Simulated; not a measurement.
# Calculated records

**Supercells of BH7C4N2O2F2 (P2_1/c) (144 atoms): plane waves and support functions**

The cell holds 144 atoms: 8 B, 56 H, 32 C, 16 N, 16 O and 16 F. Its edges and angles: a = 13.453 Å, b = 13.548 Å, c = 8.879 Å, α = 90.0°, β = 121.7°, γ = 90.0°. It derives from BH7C4N2O2F2 (P2_1/c), repeated 2×1×1. BH7C4N2O2F2, space group P2_1/c, structure from the Crystallography Open Database, 2 x 1 x 1 conventional cells; positions as listed; bonds to H set to neutron lengths (C-H 1.089, N-H 1.015, O-H 0.983, B-H 1.19 A) where the listed ones are shorter.

| Item | Value |
| --- | --- |
| method | Kohn-Sham DFT, PBE+D4, PAW (set soft_2), plane waves (and 2 further levels or steps) |
| program | unnamed code |
| settings of one run | cutoff 420 eV, 2×2×3 k-mesh, Gaussian occupations, smearing width 0.025 eV, threads 32, outputs asked (dos, eigenvalues, forces, populations, stress), repeats 1×1×1 |
| cost | 11 runs, 13 min in all on 1 × NVIDIA GB200 with 32 threads of Arm Neoverse V2, shared host (the runs of this entry) |
| notes | The program’s warnings: structure snapped to symmetry. The highest filled and lowest empty levels differ by 3.00 eV (on the run’s k-points); a semilocal functional tends to put such gaps too low. |
| free energy per atom | -266.2900 eV/atom |
| density | 1.582 g/cm³ |
| pressure | 2.046 GPa |
| r.m.s. force component | 0.3818 eV/Å |
| spacing of highest filled and lowest empty level | 2.998 eV |
| wall time of the 11 DFT runs | 13 min |

Repeating the cell at Γ samples more k-points: in plane waves the energy difference from the dense mesh goes from -0.127 meV/atom at 144 atoms to 0 at 1728, and the force difference from 11 to 0.01 meV/Å; the gap stays at 3.00 eV. With plane waves, the time grows as the 1.3 power of the atom count between the two largest sizes, 288 and 1728 atoms. The smaller run is short enough for fixed overheads to flatten this slope.

[Hosts, paths, dates, database ids (printed as entryN), source tags and the programs' standing remarks are cut or masked in the printed files.]
